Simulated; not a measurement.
# Quasiparticle gap of Sr2TaGaO6 (I4/m)

Aim: the quasiparticle gap of Sr2TaGaO6 (I4/m), starting from LDA.

Calculated with an electronic-structure code; LDA, then G0W0 on it, plane waves, PAW.

**1. Set-up**

The structure is tetragonal, space group I4/m (No. 87). The conventional cell has a = 5.575 Å, b = 5.575 Å, c = 7.895 Å, α = 90.00°, β = 90.00°, γ = 90.00°. Nearest to Sr lie 12 O at 2.70 to 2.89 Å. Nearest to Ta lie 6 O at 1.97 to 1.98 Å. Ga has 6 O at 1.97 to 1.98 Å nearest. O has 1 Ga at 1.97 Å and 1 Ta at 1.97 Å and 4 Sr at 2.79 Å nearest. Nearest to O lie 1 Ga at 1.98 Å and 1 Ta at 1.98 Å and 4 Sr at 2.70 to 2.89 Å. Farther neighbours and most contacts between anions are not listed.

The cell and positions come from the Crystallography Open Database and are kept as given unless a step says otherwise. Spin-orbit coupling is left out unless a step names it.

The logs state that the PAW files were generated under PBE.

**2. Bands along the symmetry lines**

Levels along a band path and on the mesh show where this functional puts the band edges.

This step: DFT, LDA, plane waves, PAW; PAW set soft_1.

File input.yaml:

```yaml
crystal:
  lattice:
    - [-2.787695, 2.787695, 3.94745]
    - [2.787695, -2.787695, 3.94745]
    - [2.787695, 2.787695, -3.94745]
  atoms:
    - { symbol: Sr, position: [0.75, 0.25, 0.5] }
    - { symbol: Sr, position: [0.25, 0.75, 0.5] }
    - { symbol: Ta, position: [0.5, 0.5, 0.0] }
    - { symbol: Ga, position: [0.0, 0.0, 0.0] }
    - { symbol: O, position: [0.2499, 0.2499, 0.0] }
    - { symbol: O, position: [0.7501, 0.7501, 0.0] }
    - { symbol: O, position: [0.2327, 0.2671, 0.4998] }
    - { symbol: O, position: [0.2671, 0.7673, 0.0344] }
    - { symbol: O, position: [0.7673, 0.7329, 0.5002] }
    - { symbol: O, position: [0.7329, 0.2327, 0.9656] }
kpoints:
  mp_grid: { grid: [6, 6, 6] }
  band_path:
    path:
      - [[0.0, 0.0, 0.0], [0.0, 0.0, 0.5], [0.25, 0.25, 0.25], [0.0, 0.5, 0.0], [0.0, 0.0, 0.0], [0.5, 0.5, -0.5], [0.37468013, 0.62531987, -0.37468013]]
      - [[-0.37468013, 0.37468013, 0.37468013], [0.0, 0.0, 0.0]]
      - [[0.0, 0.0, 0.5], [-0.24936026, 0.24936026, 0.5]]
      - [[0.5, 0.5, -0.24936026], [0.5, 0.5, -0.5]]
    npoints: 10
hamiltonian:
  xc: lda
  pseudopotentials: { kind: paw, paw: { folder: soft_1 }, xc_functional: pbe }
scf:
  occupations: { method: fermi_dirac, width: 0.02 }
  n_extra_bands: 7
output:
  eigenvalues: true
  forces: true
  stress: true
  write_density: true
  write_potential: true
  elf: true
  volumetric_format: npy
```

Run with:

```
dft run input.yaml --threads 4 --pin off --max-ram 138240MiB --backend cuda --events-out ev --progress --plain --runs-dir out --devices 1 --max-vram 26GiB
```

Numbers of over 12 decimals in the logs are rounded to 6 here.

Output:

```text
scf.n_extra_bands = 7 over 41 filled bands (N_el = 82.0): the run solves 48 bands
GPUs: using 1 of 1 available (devices: 1).
Engine: dft, x86_64-unknown-linux-gnu
Pseudopotentials: kind: paw
Pseudopotential: Sr, paw, valence charge 10, recommended cutoff 420 eV (normal), soft_1/Sr.paw
Pseudopotential: Ta, paw, valence charge 13, recommended cutoff 420 eV (normal), soft_1/Ta.paw
Pseudopotential: Ga, paw, valence charge 13, recommended cutoff 420 eV (normal), soft_1/Ga.paw
Pseudopotential: O, paw, valence charge 6, recommended cutoff 420 eV (normal), soft_1/O.paw
Functional definition: SPW92
  exchange = slater_x
  correlation = pw_c
device memory: the entry about to start is reckoned to put 4.6 GiB on a device that reports 67.2 GiB free (of which the cap on the GPU budget leaves the run 26.0 GiB)
GPU FFT provider: cuFFT
GPU libraries: cuBLAS 13.8.2, cuFFT 12.4.0, cuSOLVER 12.3.4
Crystal: 10 atoms, lattice volume = 122.706 Å³
Basis set: ecut = 420 eV, 2421 PW (Γ)
Bands: 48, of which v1, the nominal top of the filled ones, is band 41 counted from 1 (40 counted from 0)
Symmetry: 8 space group operations
Space group: I4/m (ITA 87), of the structure as read, at distance tolerance 5.0e-5 Å
k-points: 36 of 216
Non-local potential: Sr, projectors of the file, l = 0: 3, l = 1: 2, l = 2: 2
Non-local potential: Ta, projectors of the file, l = 0: 3, l = 1: 2, l = 2: 2, l = 3: 1
Non-local potential: Ga, projectors of the file, l = 0: 2, l = 1: 2, l = 2: 3, l = 3: 1
Non-local potential: O, projectors of the file, l = 0: 2, l = 1: 2, l = 2: 1
PAW form: soft (Blöchl's): semilocal exchange-correlation on the pseudo side does not see the compensation charge
PAW frozen core: Sr, regenerated for the run's functional, and the local potential with it (the file was generated under x = pbe(κ = 0.804, μ = 0.219515), c = pbe(β = 0.066725))
PAW frozen core: Ta, regenerated for the run's functional, and the local potential with it (the file was generated under x = pbe(κ = 0.804, μ = 0.219515), c = pbe(β = 0.066725))
PAW frozen core: Ga, regenerated for the run's functional, and the local potential with it (the file was generated under x = pbe(κ = 0.804, μ = 0.219515), c = pbe(β = 0.066725))
PAW frozen core: O, regenerated for the run's functional, and the local potential with it (the file was generated under x = pbe(κ = 0.804, μ = 0.219515), c = pbe(β = 0.066725))
PAW one-centre angular grid: Sr, 110 points (default); XC on 64 Gauss nodes
PAW one-centre angular grid: Ta, 590 points (default); XC on 64 Gauss nodes
PAW one-centre angular grid: Ga, 590 points (default); XC on 64 Gauss nodes
PAW one-centre angular grid: O, 110 points (default); XC on 64 Gauss nodes
Initial density: superposition of atomic densities (chi_scale 0.1, normalization cell, long waves kept (reshape's long-wave potential 0.00 eV rms))
Initial wavefunctions: pseudopotential atomic-orbital guess
GPU buffer pool allocated for 64000 grid points (all kernels)
GPU transforms: local potential and band sums: pruned to the plane-wave sphere, on 40×40×40
Functional: x = slater, c = lda
SCF iter   1: F=—  HF=-23625.829036 eV  |F-HF|=—  |Δ(HF+E_count)|=         —  Δρ=6.85e-2  dr2=4.09e0  ethr=3.10e-3  ⟨swp⟩=13.7  Hψ=9666  notcnv=0
preconditioner: auto → Resta (q_TF=auto, 2.551 Å⁻¹)  ε∞=4.9  [insulator: Δε(μ)=3.880 eV  Ē_g=14.276 eV  σ=0.020 eV  W_gap=1.00  n_scr=26 (ndim 8)  ℏωp=28.0 eV  f_vac=0.000  D(μ)=0.00/eV (n_scr^D=0)  ε∞_Penn≈4.9]
SCF iter   2: F=—  HF=-23624.921061 eV  |F-HF|=—  |Δ(HF+E_count)|=   9.08e-1  Δρ=3.32e-2  dr2=1.22e0  ethr=3.10e-3  ⟨swp⟩=3.1  Hψ=3345  notcnv=0  defer=66
SCF iter   3: F=—  HF=-23624.605795 eV  |F-HF|=—  |Δ(HF+E_count)|=   3.15e-1  Δρ=1.77e-2  dr2=2.96e-1  ethr=1.49e-3  ⟨swp⟩=3.5  Hψ=3653  notcnv=0  defer=66
SCF iter   4: F=—  HF=-23624.519789 eV  |F-HF|=—  |Δ(HF+E_count)|=   8.60e-2  Δρ=4.15e-3  dr2=1.37e-2  ethr=3.62e-4  ⟨swp⟩=3.3  Hψ=3094  notcnv=0  defer=81
SCF iter   5: F=—  HF=-23624.519000 eV  |F-HF|=—  |Δ(HF+E_count)|=   7.90e-4  Δρ=5.34e-4  dr2=3.29e-4  ethr=1.67e-5  ⟨swp⟩=2.8  Hψ=3190  notcnv=0  defer=82
SCF iter   6: F=—  HF=-23624.518970 eV  |F-HF|=—  |Δ(HF+E_count)|=   2.93e-5  Δρ=3.78e-4  dr2=1.44e-4  ethr=4.01e-7  ⟨swp⟩=2.1  Hψ=2923  notcnv=0  defer=80
SCF iter   7: F=—  HF=-23624.518901 eV  |F-HF|=—  |Δ(HF+E_count)|=   6.87e-5  Δρ=9.06e-5  dr2=5.54e-6  ethr=1.75e-7  ⟨swp⟩=2.0  Hψ=2817  notcnv=0  defer=80
SCF iter   8: F=—  HF=-23624.518854 eV  |F-HF|=—  |Δ(HF+E_count)|=   4.72e-5  Δρ=5.63e-5  dr2=2.80e-6  ethr=6.76e-9  ⟨swp⟩=2.0  Hψ=2932  notcnv=0  defer=80
SCF iter   9: F=—  HF=-23624.518854 eV  |F-HF|=—  |Δ(HF+E_count)|=   5.54e-7  Δρ=1.19e-5  dr2=1.26e-7  ethr=3.41e-9  ⟨swp⟩=2.0  Hψ=2836  notcnv=0  defer=80
SCF iter  10: F=-23624.518854 eV  HF=-23624.518854 eV  |F-HF|=5.49e-10  |Δ(HF+E_count)|=   1.83e-8  Δρ=2.54e-6  dr2=5.07e-9  ethr=1.22e-10  ⟨swp⟩=21.8  Hψ=15190  notcnv=0
SCF 1 converged in 10 iterations: F = -23624.518854 eV  dr2 = 5.07e-9
  Residual-converged pass: ⟨swp⟩=1.0  Hψ=1872  notcnv=0  max |occ|·‖R‖ = 7.1e-9 eV (tolerance 1.0e-8 eV)  dr2=5.07e-9  dr2_onsite=2.54e-10  max |Δocc| = 0.0e0
  greatest PAW one-centre occupation: 0.999 electrons in one spin orbital (limit 2), on the Ta atom at site 2 (counted from 0), in its partial waves of l = 0
device memory: the entry about to start is reckoned to put 6.6 GiB on a device that reports 67.1 GiB free (of which the cap on the GPU budget leaves the run 26.0 GiB)
NSCF: frozen V_eff on 94 k-points, pencils in batches of 32, up to order 212
SCF converged after 10 iterations
Free energy (F): -23624.518854 eV
Harris-Foulkes:  -23624.518854 eV  (|F-HF|=5.49e-10)
Internal energy: -23624.518854 eV  (E = F + TS)
E sigma→0 (E₀):  -23624.518854 eV
Fermi energy:    11.623847 eV
--- Per-component energies (eV) ---
  E_band       = -262.026126
  E_kinetic    = 1977.260330
  E_local      = -5136.794810  (includes V_loc(G=0)·N_el)
  E_nonlocal   = 712.267908
  E_hartree    = 2112.897633
  E_xc         = -1152.200940
  E_vxc        = -1146.611594  (∫ρ·V_xc dr)
  E_paw        = -16080.889467  (= ΣΔE_a)
  E_vpaw       = -893.944798  (= ΣTr[D̂ρ^β])
  E_aug_tail   = 0.004737  (compensation charges beyond the density's cutoff)
  E_ewald      = -6060.221522
  E_core_change = 3.157277  (= ΣΔE_core)
  E_smearing   = -0.000000  (= −TS)
  E_closure    = 0.000000  (closes the sum)
  Σ components = -23624.518854   (vs F -23624.518854, Δ=0.00e0)
--- Forces (eV/Å), atoms counted from 1 ---
  atom   1  Sr     0.00000000     0.00000000     0.00000000
  atom   2  Sr     0.00000000     0.00000000     0.00000000
  atom   3  Ta    -0.00000000     0.00000000     0.00000000
  atom   4  Ga    -0.00000000     0.00000000     0.00000000
  atom   5  O      0.00000000     0.00000000     0.06478449
  atom   6  O      0.00000000    -0.00000000    -0.06478449
  atom   7  O      0.10414170     0.01175044     0.00000000
  atom   8  O     -0.01175044     0.10414170     0.00000000
  atom   9  O     -0.10414170    -0.01175044     0.00000000
  atom  10  O      0.01175044    -0.10414170     0.00000000
  max |Σ_I F_I| component: 1.56e-17 eV/Å
--- Stress (GPa, compression-positive) ---
       -6.490874      -0.000000       0.000000
        0.000000      -6.490874       0.000000
        0.000000       0.000000      -6.248012
  P = ⅓ Tr σ = -6.4099 GPa (-64.099 kbar)
--- Band table (eV; the first three rows and the last of 36) ---
  k-point 0: bands = [... 37 lower, 9.0515, 9.5460, 9.6292, 9.6292, 13.6090, 13.6090, 13.6382, 14.7097, ... 3 higher]
  k-point 1: bands = [... 37 lower, 8.8965, 9.3184, 9.3423, 9.6160, 13.6468, 13.9211, 13.9329, 15.2750, ... 3 higher]
  k-point 2: bands = [... 37 lower, 8.5544, 8.8457, 8.8603, 9.5824, 13.7375, 14.4315, 14.5222, 15.3718, ... 3 higher]
  k-point 35: bands = [... 37 lower, 8.1109, 8.7035, 8.7035, 9.5376, 13.8040, 14.7843, 14.8303, 14.8303, ... 3 higher]
```

It took 11 s on 1 × NVIDIA H100 80GB HBM3 (shared by 3 runs) with 4 threads of AMD EPYC 7R13 (Zen 3), shared host; peak memory 1 GiB.

The column dr2 measures how far the density is from self-consistency, as an energy; F and HF (Harris–Foulkes) agree once it is small.

Numbers from this step:

| Quantity | Value |
| --- | --- |
| pressure | -6.410 GPa |
| filled bands | 41 |
| gap | 3.980 eV |
| valence top at | Γ |
| conduction bottom at | Γ |
| least direct gap | 3.980 eV |

Over mesh and path the gap is 3.980 eV, direct, at k = Γ. The pressure in this cell is -6 GPa; the cell is kept.

The electronic bands at the labelled points (eV, zero at the top of the highest nominally filled band):

```
     point  band 38  band 39  band 40  band 41  band 42  band 43  band 44  band 45
         Γ    -0.58    -0.08     0.00     0.00     3.98     3.98     4.01     5.08
   halfway    -0.89    -0.56    -0.54    -0.03     4.06     4.58     4.59     5.94
         X    -1.44    -0.96    -0.96    -0.06     4.16     4.79     5.19     5.52
   halfway    -1.13    -1.07    -1.04    -0.19     4.29     4.94     5.01     5.69
         P    -1.45    -1.18    -0.54    -0.54     4.62     4.62     5.03     5.98
   halfway    -0.93    -0.69    -0.60    -0.55     4.52     4.53     4.81     6.46
         N    -0.65    -0.56    -0.45    -0.43     4.37     4.43     4.50     7.14
   halfway    -0.52    -0.39    -0.36    -0.20     4.20     4.25     4.29     6.01
         Γ    -0.58    -0.08     0.00     0.00     3.98     3.98     4.01     5.08
   halfway    -0.88    -0.55    -0.55    -0.07     4.08     4.59     4.59     5.93
         M    -1.52    -0.93    -0.93    -0.09     4.17     5.16     5.20     5.20
   halfway    -1.36    -1.09    -0.88    -0.14     4.23     5.14     5.16     5.32
         S    -1.11    -1.06    -0.76    -0.29     4.33     4.98     5.04     5.75
jump to S0    -1.11    -1.06    -0.76    -0.29     4.33     4.98     5.04     5.75
   halfway    -0.62    -0.44    -0.43    -0.25     4.32     4.36     4.44     6.29
         Γ    -0.58    -0.08     0.00     0.00     3.98     3.98     4.01     5.08
 jump to X    -1.44    -0.96    -0.96    -0.06     4.16     4.79     5.19     5.52
   halfway    -1.12    -1.09    -0.98    -0.18     4.29     4.84     5.19     5.60
         R    -1.42    -1.17    -0.54    -0.52     4.59     4.62     5.20     5.84
 jump to G    -1.42    -1.17    -0.54    -0.52     4.59     4.62     5.20     5.84
   halfway    -1.09    -1.08    -1.01    -0.20     4.29     5.01     5.20     5.46
         M    -1.52    -0.93    -0.93    -0.09     4.17     5.16     5.20     5.20
```

Electrostatic potential energy in the ac plane of the conventional cell at fractional y = 0.000, with atoms of Sr and Ta and Ga and O within 0.2 Å of it. With pseudopotentials it is smooth inside the atoms' cores, unlike the true potential.

Values in eV, 21 rows by 15 columns, each cell a mean:
```
  15   12    3   11   14   14   14   13   13   14   14   13    5    7   15
   8    4    6   12   13   12   10    9    9   11   13   13    9    3    7
   4    7   12   13   12    8    2   -4   -1    5   10   13   13    9    5
 -13    3   13   13    9   -1  -33  -70  -53  -11    5   12   14   10   -7
 -33  -16   10   13    6  -15  -88 -112 -107  -44    1   11   13   -3  -28
 -34  -17   10   12    6  -16  -89 -112 -107  -45    1   11   13   -3  -28
 -16    0   12   12    8   -2  -38  -76  -59  -14    5   11   13    8  -11
  -2    3    8   11   11    7    1   -5   -2    4   10   12   10    6    0
 -29  -18   -1    9   12   12   10    8    9   11   12   11    5  -10  -26
 -53  -39  -12    7   13   14   13   13   13   14   14   10   -2  -27  -49
 -59  -44  -15    6   13   14   14   14   14   14   14   10   -4  -32  -55
 -44  -31   -7    8   13   13   12   11   12   13   13   11    1  -20  -40
 -16   -7    4   10   12   10    7    4    5    9   11   11    8   -2  -13
  -2    6   11   12   10    4   -9  -25  -18    0    8   12   12    9    1
 -26   -9   12   12    7   -8  -66 -105  -91  -28    3   11   13    3  -21
 -38  -19    9   12    6  -18  -94 -112 -109  -50    0   11   13   -5  -30
 -27   -9   12   13    7   -9  -69 -106  -93  -30    3   11   13    3  -22
   0    9   13   13   10    3  -12  -31  -22   -2    8   12   13   11    3
   3    4    9   13   13   10    6    4    5    8   12   13   11    6    3
  13    7    4   11   14   13   12   11   12   13   14   13    7    3   12
  15   13    3   10   14   15   14   14   14   14   15   13    5    9   15
```
Columns run along a (5.6 Å; values clipped at the 3rd and 97th percentile), rows up along c (7.9 Å), edges of the conventional cell, whose origin can differ from the input's. Atoms in or near the plane, at fractional coordinates: Sr at (0.50, 0.75), Sr at (0.50, 0.25), Ta at (0.00, 0.50), Ga at (0.00, 0.00), O at (0.00, 0.25), O at (0.00, 0.75).

Valence density in the ac plane of the conventional cell at fractional y = 0.000, with atoms of Sr and Ta and Ga and O within 0.2 Å of it. It is the smooth field of the valence electrons, not physical close to the nuclei.

Values in e/Å³, 21 rows by 15 columns, each cell a mean:
```
20  4  0  0  0  0  0  0  0  0  0  0  0  1 12
 2  1  0  0  0  0  0  0  0  0  0  0  0  0  1
 1  0  0  0  0  0  0  1  1  0  0  0  0  0  1
 2  1  0  0  0  1  2  2  2  1  0  0  0  1  2
 6  3  1  0  0  1  2  2  2  2  1  0  0  1  5
 7  3  1  0  0  1  2  2  2  2  1  0  0  2  5
 3  1  0  0  0  1  2  2  2  1  0  0  0  1  2
 1  1  0  0  0  0  1  1  1  0  0  0  0  0  1
 3  1  0  0  0  0  0  0  0  0  0  0  0  1  2
 4  4  1  0  0  0  0  0  0  0  0  0  0  2  4
 4  4  1  0  0  0  0  0  0  0  0  0  1  3  4
 4  3  1  0  0  0  0  0  0  0  0  0  0  2  4
 2  1  0  0  0  0  0  0  0  0  0  0  0  1  1
 1  1  0  0  0  0  1  1  1  1  0  0  0  0  1
 4  2  1  0  0  1  2  3  2  2  0  0  0  1  3
 7  3  1  0  0  1  2  2  2  2  1  0  0  2  6
 5  2  0  0  0  1  2  2  2  2  0  0  0  1  4
 1  1  0  0  0  0  1  2  1  1  0  0  0  0  1
 1  0  0  0  0  0  0  0  0  0  0  0  0  0  1
 6  2  0  0  0  0  0  0  0  0  0  0  0  1  4
33  6  1  0  0  0  0  0  0  0  0  0  0  2 20
```
Columns run along a (5.6 Å), rows up along c (7.9 Å), edges of the conventional cell, whose origin can differ from the input's. Atoms in or near the plane, at fractional coordinates: Sr at (0.50, 0.75), Sr at (0.50, 0.25), Ta at (0.00, 0.50), Ga at (0.00, 0.00), O at (0.00, 0.25), O at (0.00, 0.75).

(Continued in part 2 of 2.)

[Paths, hosts, dates, memory and timing lines, banners, echoed tables and standing remarks are left out of the program output.]

[Logs are printed without paths, hosts, clocks, repeated set-up lines and the standing remarks that a program may print on its own settings, such as how far it seeks lower states.]

[Runs of the session that timed out or met a known fault of the program may be left out.]

[Cells called generated may have been cut or substituted from an entry of the Crystallography Open Database or the Materials Project.]

[Hosts, paths, dates, database ids (printed as entryN), source tags and the programs' standing remarks are cut or masked in the printed files.]

[Where an RPA ε∞ is given, it is that of the G0W0 mesh and is not shown converged in it. Names of k-points follow the symmetry that the program found, which can be lower than the space group named. Band edges on a path are those of the sampled points; other points can move an edge, and change direct to indirect where valleys lie close.]

[Hybrid gaps are those of their k-mesh and are not shown converged in it.]
